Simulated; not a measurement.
# Lu_Sr in SrO (Fm-3m), charge −1, part 2 of 2

How does the lattice of SrO (Fm-3m) respond to Lu_Sr at charge −1, and which states lie at the filling edge? The model is a cell of 54 host atoms with 1 Sr taken out and 1 Lu put in.

Plane-wave PAW DFT, r2SCAN; relaxation and single points of a defect supercell at fixed charge in a uniform background.

So far: The structure; Relaxation, r2SCAN.

### 3. Levels and charges at this geometry

Level of this step: plane-wave PAW DFT, r2SCAN; single point of a charged defect supercell on the structure relaxed with r2SCAN; PAW set soft_1.

Defect states can disperse in a cell of this size, so the energy is taken again at a 2×2×2 shifted mesh, on the relaxed structure. This run also reports how far each state near the gap is spread.

The sampling is now a 2×2×2 shifted mesh.

The input, qm1.point/input.yaml:

```yaml
crystal:
  checkpoint: "../qm1.relax.run"
  host: checkpoint
total_charge: -1
basis:
  ecutwfc: 500
  xc_grid: 2
hamiltonian:
  xc: r2scan
  pseudopotentials: { kind: paw, paw: { folder: soft_1 } }
kpoints:
  mp_grid: { grid: [2, 2, 2], shift: [0.5, 0.5, 0.5] }
scf:
  occupations: { method: fermi_dirac, width: 0.01 }
  max_iter: 100
output:
  forces: true
  eigenvalues: true
  charged_corrections:
    epsilon: 3.86
    static_epsilon: 21.43
    defect_position: [0.5, 0.5, 0.5]
  eigenstates: { localisation: true }
  populations: true
  band_densities: [{ bands: [v1, v1] }, { bands: [c1, c1] }]
  write_density: true
  write_potential: true
  volumetric_format: npy
  elf: true
checkpoint:
  read: "../qm1.relax.run"
  write: "../qm1.point.run"
  compress: false
  write_wavefunctions: false
  write_every: 100000
```

Run with:

```
> dft run input.yaml --threads 4 --pin off --max-ram 15073MiB --backend cpu --events-out ev --progress --plain --runs-dir out
```

Numbers of over 12 decimals in the logs are rounded to 6 here.

Output:

```text
[...]
crystal.checkpoint: the structure is that of <dir>, a `relax` run, at its step 14: its result, under r2scan at a charge of -1 e; 54 atoms read, 0 with a starting moment; crystal.structure_sha256 for this input is
Lu: projections on atomic orbitals take those of the free atom [Kr 4d10] 4f14 5s2 5p6 5d1 6s2, of charge +0.00 (hamiltonian.pseudopotentials.projection_atoms); the dataset's partial waves leave at most 4.6e-5 of an orbital's norm unspanned inside its sphere
[...]
Crystal: 54 atoms, lattice volume = 927.516 Å³
Basis set: ecut = 500 eV, 23505 PW (Γ), exchange–correlation on 160×160×160 points (8 copies of the dense FFT grid, shifted against one another)
Bands: 278, of which v1, the nominal top of the filled ones, is band 224 counted from 1 (223 counted from 0)
Symmetry: 1 space group operations
[...]
k-points: 4 of 8 (time reversal used)
[...]
SCF iter   9: F=-122608.227169 eV  HF=-122608.227169 eV  |F-HF|=2.17e-9  |Δ(HF+E_count)|=   2.85e-8  Δρ=7.90e-7  dr2=4.44e-9  dr2_τ=2.74e-10  ethr=2.23e-11  ⟨swp⟩=9.2  Hψ=7226  notcnv=0
SCF 1 converged in 9 iterations: F = -122608.227169 eV  dr2 = 4.44e-9
[...]
SCF converged after 9 iterations
Free energy (F): -122608.227169 eV
[...]
Internal energy: -122608.225182 eV  (E = F + TS)
E sigma→0 (E₀):  -122608.226176 eV
Entropy (-TS):   -0.001987 eV (-0.037 meV/atom)
Fermi energy:    11.809407 eV
[...]
--- Forces (eV/Å), atoms counted from 1 ---
  atom   1  Sr    -0.00501209     0.00108966    -0.00874757
  atom   2  O     -0.00247706    -0.00126125     0.00214565
  [... 18 atoms left out ...]
  atom  21  Sr     0.09944363    -0.06833882    -0.07652916
  [... 1 atom left out ...]
  atom  23  Sr     0.00399280     0.00706982    -0.00618836
  [... 3 atoms left out ...]
  atom  27  Lu     0.00037677    -0.00074485     0.00461716
  [... 2 atoms left out ...]
  atom  30  O      0.05384780    -0.02858893    -0.02749639
  [... 3 atoms left out ...]
  atom  34  O     -0.03211074    -0.02693267     0.05989546
  [... 1 atom left out ...]
  atom  36  O      0.02669727     0.02994345    -0.05342257
  [... 2 atoms left out ...]
  atom  39  Sr    -0.00664694     0.00208114     0.00564043
  [... 6 atoms left out ...]
  atom  46  O     -0.02209902     0.06033461    -0.03630202
  [... 1 atom left out ...]
  atom  48  O     -0.06107395     0.02777015     0.02867485
  [... 3 atoms left out ...]
  atom  52  O      0.03743972    -0.06056222     0.02011930
  [... 2 atoms left out ...]
  max |Σ_I F_I| component: 3.51e-4 eV/Å
--- Charged-cell corrections in eV (Makov–Payne, q = -1.000 e, ε = 3.860 of the electrons, 21.430 with the ions) ---
[...]
E_corr1          = +0.552417  (monopole, q²α_M/2εL)
  F Makov-Payne    = n/a  (the rows are of the electrons' constant alone; dft place-levels tells what screens the charge)
[...]
--- Band table (eV) ---
[...]
[... further k-points left out ...]
--- Löwdin populations: 54 sites ---
  site symbol       q [e]
     0     Sr      8.3314
     1      O      7.3644
  [... 18 atoms left out ...]
    20     Sr      8.3183
  [... 1 atom left out ...]
    22     Sr      8.3165
  [... 3 atoms left out ...]
    26     Lu     24.2597
  [... 2 atoms left out ...]
    29      O      7.2000
  [... 3 atoms left out ...]
    33      O      7.2003
  [... 1 atom left out ...]
    35      O      7.2002
  [... 2 atoms left out ...]
    38     Sr      8.3192
  [... 6 atoms left out ...]
    45      O      7.2006
  [... 1 atom left out ...]
    47      O      7.2002
  [... 3 atoms left out ...]
    51      O      7.2009
  [... 2 atoms left out ...]
  spilling = 0.020665 (of n_electrons = 448.000000)
--- Band densities, each state counted as filled ---
  window                                       electrons  max residual (eV)  cut levels
  bands: [v1, v1]                               2.000000             3.3e-9           0
  bands: [c1, c1]                               2.000000             1.6e-4           0
```

Wall time 2.6 min (4 threads of Arm Neoverse V2, shared host); peak memory 5.9 GiB.

Under r2SCAN at a 2×2×2 shifted mesh the largest force component on this structure is 0.11 eV/Å, so it isn't at rest in these settings.

States next to the filling edge at the first k-point, on the run's own zero (eigenstates.tsv). The participation number counts the atoms that a state is spread over, of 54; bands count from 0.

| spin | band | energy (eV) | occupation | participation | largest share on | share |
| --- | --- | --- | --- | --- | --- | --- |
| both | 218 | 7.438 | 2.00 | 18.3 | O54 | 0.12 |
| both | 219 | 7.442 | 2.00 | 19.2 | O10 | 0.08 |
| both | 220 | 7.448 | 2.00 | 18.6 | O54 | 0.12 |
| both | 221 | 7.534 | 2.00 | 24.0 | O28 | 0.07 |
| both | 222 | 7.537 | 2.00 | 23.5 | O54 | 0.07 |
| both | 223 | 11.780 | 1.90 | 47.0 | Sr5 | 0.03 |
| both | 224 | 11.839 | 0.10 | 47.5 | Sr13 | 0.03 |
| both | 225 | 11.891 | 0.00 | 47.6 | Sr5 | 0.03 |
| both | 226 | 12.314 | 0.00 | 52.6 | Sr5 | 0.02 |
| both | 227 | 12.322 | 0.00 | 47.2 | Sr3 | 0.03 |
| both | 228 | 12.330 | 0.00 | 48.3 | Sr7 | 0.03 |

Under r2SCAN at the first k-point of a 2×2×2 shifted mesh, the highest filled state is spread over 47 of 54 atoms, and the lowest empty one, 0.06 eV above it, is spread over 48 of 54 atoms.

Löwdin populations of the atoms near the centre, and their excess over far atoms of the same element, which can also hold differences between inequivalent host sites (the log counts sites from 0):

| atom | distance from the centre (Å) | electrons | excess |
| --- | --- | --- | --- |
| Lu27 | 0.00 | 24.260 | - |
| O48 | 2.32 | 7.200 | -0.172 |
| O30 | 2.32 | 7.200 | -0.172 |
| O46 | 2.33 | 7.201 | -0.172 |
| O36 | 2.33 | 7.200 | -0.172 |
| O34 | 2.33 | 7.200 | -0.172 |
| O52 | 2.33 | 7.201 | -0.171 |
| Sr23 | 3.63 | 8.317 | -0.015 |

Smooth density of the highest filled band in the ac plane at fractional y = 0.500, through the centre, with atoms of Sr and Lu within 0.45 Å of it.

Ten steps, logarithmic in the rise over the least value, from '_' (0.09 × 1e-3 Å⁻³) to '@' (6.01 × 1e-3 Å⁻³), each cell a mean:
```
##########%%%%@@@@@@%%########################################
####%%%%%%%%@@@@@@@@@@@@%%%%%%%%%%######%%%%%%%%%%%%%%%%######
####%%%%##%%@@@@@@@@@@@@@@@@##%%%%%%######%%%%@@%%##%%%%######
##%%%%%%++--%%@@@@%%%%%%%%@@##__**%%%%######%%@@%%====%%%%%%##
%%%%@@@@@@####@@%%########%%%%%%**@@@@%%%%####%%%%##==##@@@@%%
@@@@@@@@@@@@%%@@%%##******##%%@@@@%%@@@@%%%%%%%%%%%%%%%%%%@@@@
%%@@@@@@@@%%##%%%%##********####%%####%%%%%%%%%%%%%%%%%%##%%%%
%%%%@@@@%%%%##**********########******####%%%%%%%%############
##%%@@@@@@%%##********####%%%%####********##%%%%%%%%##########
####%%@@@@%%##******####%%@@@@@@%%##******##%%%%@@%%%%########
####%%%%%%%%%%%%######%%@@@@@@@@%%%%##****##%%@@%%%%%%%%%%####
##%%%%%%==--%%@@%%######%%@@@@@@%%@@%%######%%@@@@++==%%%%%%##
####%%%%##**##%%%%##****##%%%%%%@@@@@@%%######%%@@%%**##%%%%##
########%%@@@@@@%%##******##%%@@@@@@@@%%########%%%%@@@@%%%%##
##########%%@@@@%%##********####%%%%%%##############%%%%%%%%##
####%%######%%%%%%%%##********##########****##################
####%%%%%%####%%%%%%%%##################****##################
####%%@@@@%%%%%%%%%%%%%%%%%%@@%%%%############%%@@%%%%########
####%%%%%%%%%%%%%%%%%%%%%%@@%%@@@@%%########%%@@@@%%%%%%######
####%%%%++::##%%%%######%%%%##==##@@%%########%%%%++==##%%####
####%%%%%%++++%%%%########%%%%**++%%@@%%######%%%%##==##%%%%##
######%%%%%%@@%%%%########%%%%%%%%%%%%%%%%########%%%%%%%%%%##
##########%%@@@@%%##########%%%%%%%%%%%%############%%%%%%####
##########%%%%@@%%%%##########################################
```
Columns run along a (10.9 Å), rows up along c (10.9 Å). Atoms in or near the plane, at fractional coordinates: Sr at (0.17, 0.16), Sr at (0.17, 0.50), Sr at (0.17, 0.83), Sr at (0.50, 0.17), Lu at (0.50, 0.50), Sr at (0.50, 0.83), Sr at (0.83, 0.17), Sr at (0.83, 0.50), Sr at (0.83, 0.83).

Smooth density of the lowest empty band in the ac plane at fractional y = 0.500, through the centre, with atoms of Sr and Lu within 0.45 Å of it.

Ten steps, logarithmic in the rise over the least value, from '0' (0.10 × 1e-3 Å⁻³) to '9' (6.19 × 1e-3 Å⁻³), each cell a mean:
```
7877778888877677776667888776677
7888789999988777777777889877667
7788789998899867887777898887766
7788538988888860688777888437877
8899978987667888699877778757888
8899999997666789889887777888888
8999887887666677767888777788888
8899876666666776544677887777777
7889876666667887532356788777777
6789987666778898631235789987777
6777788876788998643344678888777
7777438976678989877656788547877
7778767876555658899876789866777
6777899975432248998877667899866
6677788987532246888776666789876
6777777887653346777766665678887
7777777788776556666666776678888
8888987777888778776666888788888
8889888777789988986656799889988
7788527877778974788767788558887
6678756987777886489888889846776
6667788888777788779988889977887
7766788887777777767788888877787
7776778888777777766677888766777
```
Columns run along a (10.9 Å), rows up along c (10.9 Å). Atoms in or near the plane, at fractional coordinates: Sr at (0.17, 0.16), Sr at (0.17, 0.50), Sr at (0.17, 0.83), Sr at (0.50, 0.17), Lu at (0.50, 0.50), Sr at (0.50, 0.83), Sr at (0.83, 0.17), Sr at (0.83, 0.50), Sr at (0.83, 0.83).

Electrostatic potential energy in the ac plane at fractional y = 0.500, through the centre, with atoms of Sr and Lu within 0.45 Å of it. With pseudopotentials it is smooth inside the atoms' cores, unlike the true potential.

Ten even steps from '_' (-144 eV) to '@' (12 eV), each cell a mean:
```
@@@@@@@@@@@@@@@@@@@@@@@@@@@@@@@@@@@@@@@@@@@@@@@@@@@@@@@@@@@@@@
@@@@@@%%%%@@@@@@@@@@@@@@@@%%%%%%@@@@@@@@@@@@@@@@%%%%@@@@@@@@@@
@@@@%%**--==##@@@@@@@@@@@@##====##@@@@@@@@@@@@%%++--++%%@@@@@@
@@@@%%++____::##@@@@@@@@@@##..__..**@@@@@@@@@@%%--____==%%@@@@
@@@@@@%%==__..++%%@@@@@@@@%%++..__==%%@@@@@@@@@@##--__::**@@@@
@@@@@@@@%%##**##%%@@@@@@@@@@@@##****%%@@@@@@@@@@@@%%****%%@@@@
@@@@@@@@@@@@@@@@@@@@@@@@@@@@@@@@@@@@@@@@@@@@@@@@@@@@@@@@@@@@@@
@@@@@@@@@@@@@@@@@@@@@@@@@@@@@@@@@@@@@@@@@@@@@@@@@@@@@@@@@@@@@@
@@@@@@@@@@@@@@@@@@@@@@@@@@@@@@@@@@@@@@@@@@@@@@@@@@@@@@@@@@@@@@
@@@@@@%%%%@@@@@@@@@@@@@@@@%%%%%%@@@@@@@@@@@@@@@@%%%%@@@@@@@@@@
@@@@%%**--==##@@@@@@@@@@%%##++++##%%@@@@@@@@@@##==--++%%@@@@@@
@@@@%%++____::##@@@@@@@@@@##==--==**%%@@@@@@@@%%--____==%%@@@@
@@@@@@%%==....++%%@@@@@@@@%%**====++%%@@@@@@@@@@##::__::##@@@@
@@@@@@@@%%##**##@@@@@@@@@@@@@@######%%@@@@@@@@@@@@%%****%%@@@@
@@@@@@@@@@@@@@@@@@@@@@@@@@@@@@@@@@@@@@@@@@@@@@@@@@@@@@@@@@@@@@
@@@@@@@@@@@@@@@@@@@@@@@@@@@@@@@@@@@@@@@@@@@@@@@@@@@@@@@@@@@@@@
@@@@@@@@@@@@@@@@@@@@@@@@@@@@@@@@@@@@@@@@@@@@@@@@@@@@@@@@@@@@@@
@@@@@@%%%%@@@@@@@@@@@@@@@@%%%%%%@@@@@@@@@@@@@@@@%%%%@@@@@@@@@@
@@@@%%**--==##@@@@@@@@@@@@##----**%%@@@@@@@@@@##==--++%%@@@@@@
@@@@%%++____::##@@@@@@@@@@##..__..**@@@@@@@@@@%%--____==%%@@@@
@@@@@@%%==__..++%%@@@@@@@@@@**..__--%%@@@@@@@@@@##::__::##@@@@
@@@@@@@@%%##**##%%@@@@@@@@@@@@%%**##%%@@@@@@@@@@@@%%****%%@@@@
@@@@@@@@@@@@@@@@@@@@@@@@@@@@@@@@@@@@@@@@@@@@@@@@@@@@@@@@@@@@@@
@@@@@@@@@@@@@@@@@@@@@@@@@@@@@@@@@@@@@@@@@@@@@@@@@@@@@@@@@@@@@@
```
Columns run along a (10.9 Å; values clipped at the 3rd and 97th percentile), rows up along c (10.9 Å). Atoms in or near the plane, at fractional coordinates: Sr at (0.17, 0.16), Sr at (0.17, 0.50), Sr at (0.17, 0.83), Sr at (0.50, 0.17), Lu at (0.50, 0.50), Sr at (0.50, 0.83), Sr at (0.83, 0.17), Sr at (0.83, 0.50), Sr at (0.83, 0.83).

From the caveats of place-levels on the r2SCAN run of this state at a 2×2×2 shifted mesh, each cut to its opening words:

- charge −1: it parts from the run at its places by a charge that spreads by about 3.8 Å along one vector (1.5 Å or more is wide), by its potential at epsilon 3.86, taken [...]
- charge −1: a band-filling correction moves a carrier to the host's band edge, which changes its energy by -0.378 eV
- charge −1: its alignment with the host at atomic sites is doubtful: the cell is too small to show whether the defect's potential has decayed: take a larger one
- charge −1: the host's ions (past the first shell or, of a walk that freed a part, those that it held) aren't shown at rest: they stand up to 0.022 Å off their sites, 0.21 [...]

### 4. Summary of results

- charge: −1
- total moment: none, the run has no spin polarisation
- energy gained in the first finished relaxation of this state as set up: 1.72 eV, from the randomly displaced start
- largest displacement from the ideal sites: 0.25 Å
- neighbours of Lu27: O 2.33, O 2.33, O 2.33, O 2.33, O 2.33, O 2.33 Å
- move of Lu27 off its site: 0.00 Å
- highest filled state at the first k-point: spread over 47 of 54 atoms
- lowest empty state at the first k-point: 0.06 eV above it, spread over 48 of 54 atoms

**Reading.** At charge −1 the cell relaxes by 1.72 eV from its start (a figure that depends in part on that start) in its first finished relaxation; after the last one (r2SCAN) atoms stand up to 0.25 Å from the ideal sites; at the first k-point the highest filled state is spread over 47 of 54 atoms and the lowest empty one lies 0.06 eV above it. place-levels (r2SCAN) holds charge −1 at 0 μB (lowest) and 2 μB (0.32 eV over the lowest), and puts (0/−1) at 3.86 eV (with band filling) above the valence top, with a gap of 3.80 eV. The energy fell by 1.723 eV from the randomly displaced start; against the sites as typed, O30 ends farthest off, by 0.25 Å, once the mean shift is taken out. Against a neutral run at the same places, place-levels reads the difference in charge as wide (3.78 Å where it is widest against the cell, wide from 1.55 Å); the carrier so read can be that of either run. Under r2SCAN at a 2×2×2 shifted mesh, the place-levels run that reads this state adds a band-filling term of -0.38 eV, which it does where it finds carriers beyond a band edge of the host. What this leaves open: r2SCAN makes the gap too small and tends to spread out bound carriers; spin–orbit coupling, which can matter with heavy atoms, is left out; force components of up to 0.11 eV/Å remain in a run at the final settings.

[Logs are printed without paths, hosts, clocks, repeated set-up lines and the standing remarks that a program may print on its own settings, such as how far it seeks lower states.]

[Hosts, paths, dates, database ids (printed as entryN), source tags and the programs' standing remarks are cut or masked in the printed files.]

[A defect's name tells the site on which it was built; relaxed atoms can leave that site.]

[For some hosts the program warned that the k-mesh of the response run may be too coarse for force constants and the static dielectric constant; such warnings are not shown here.]
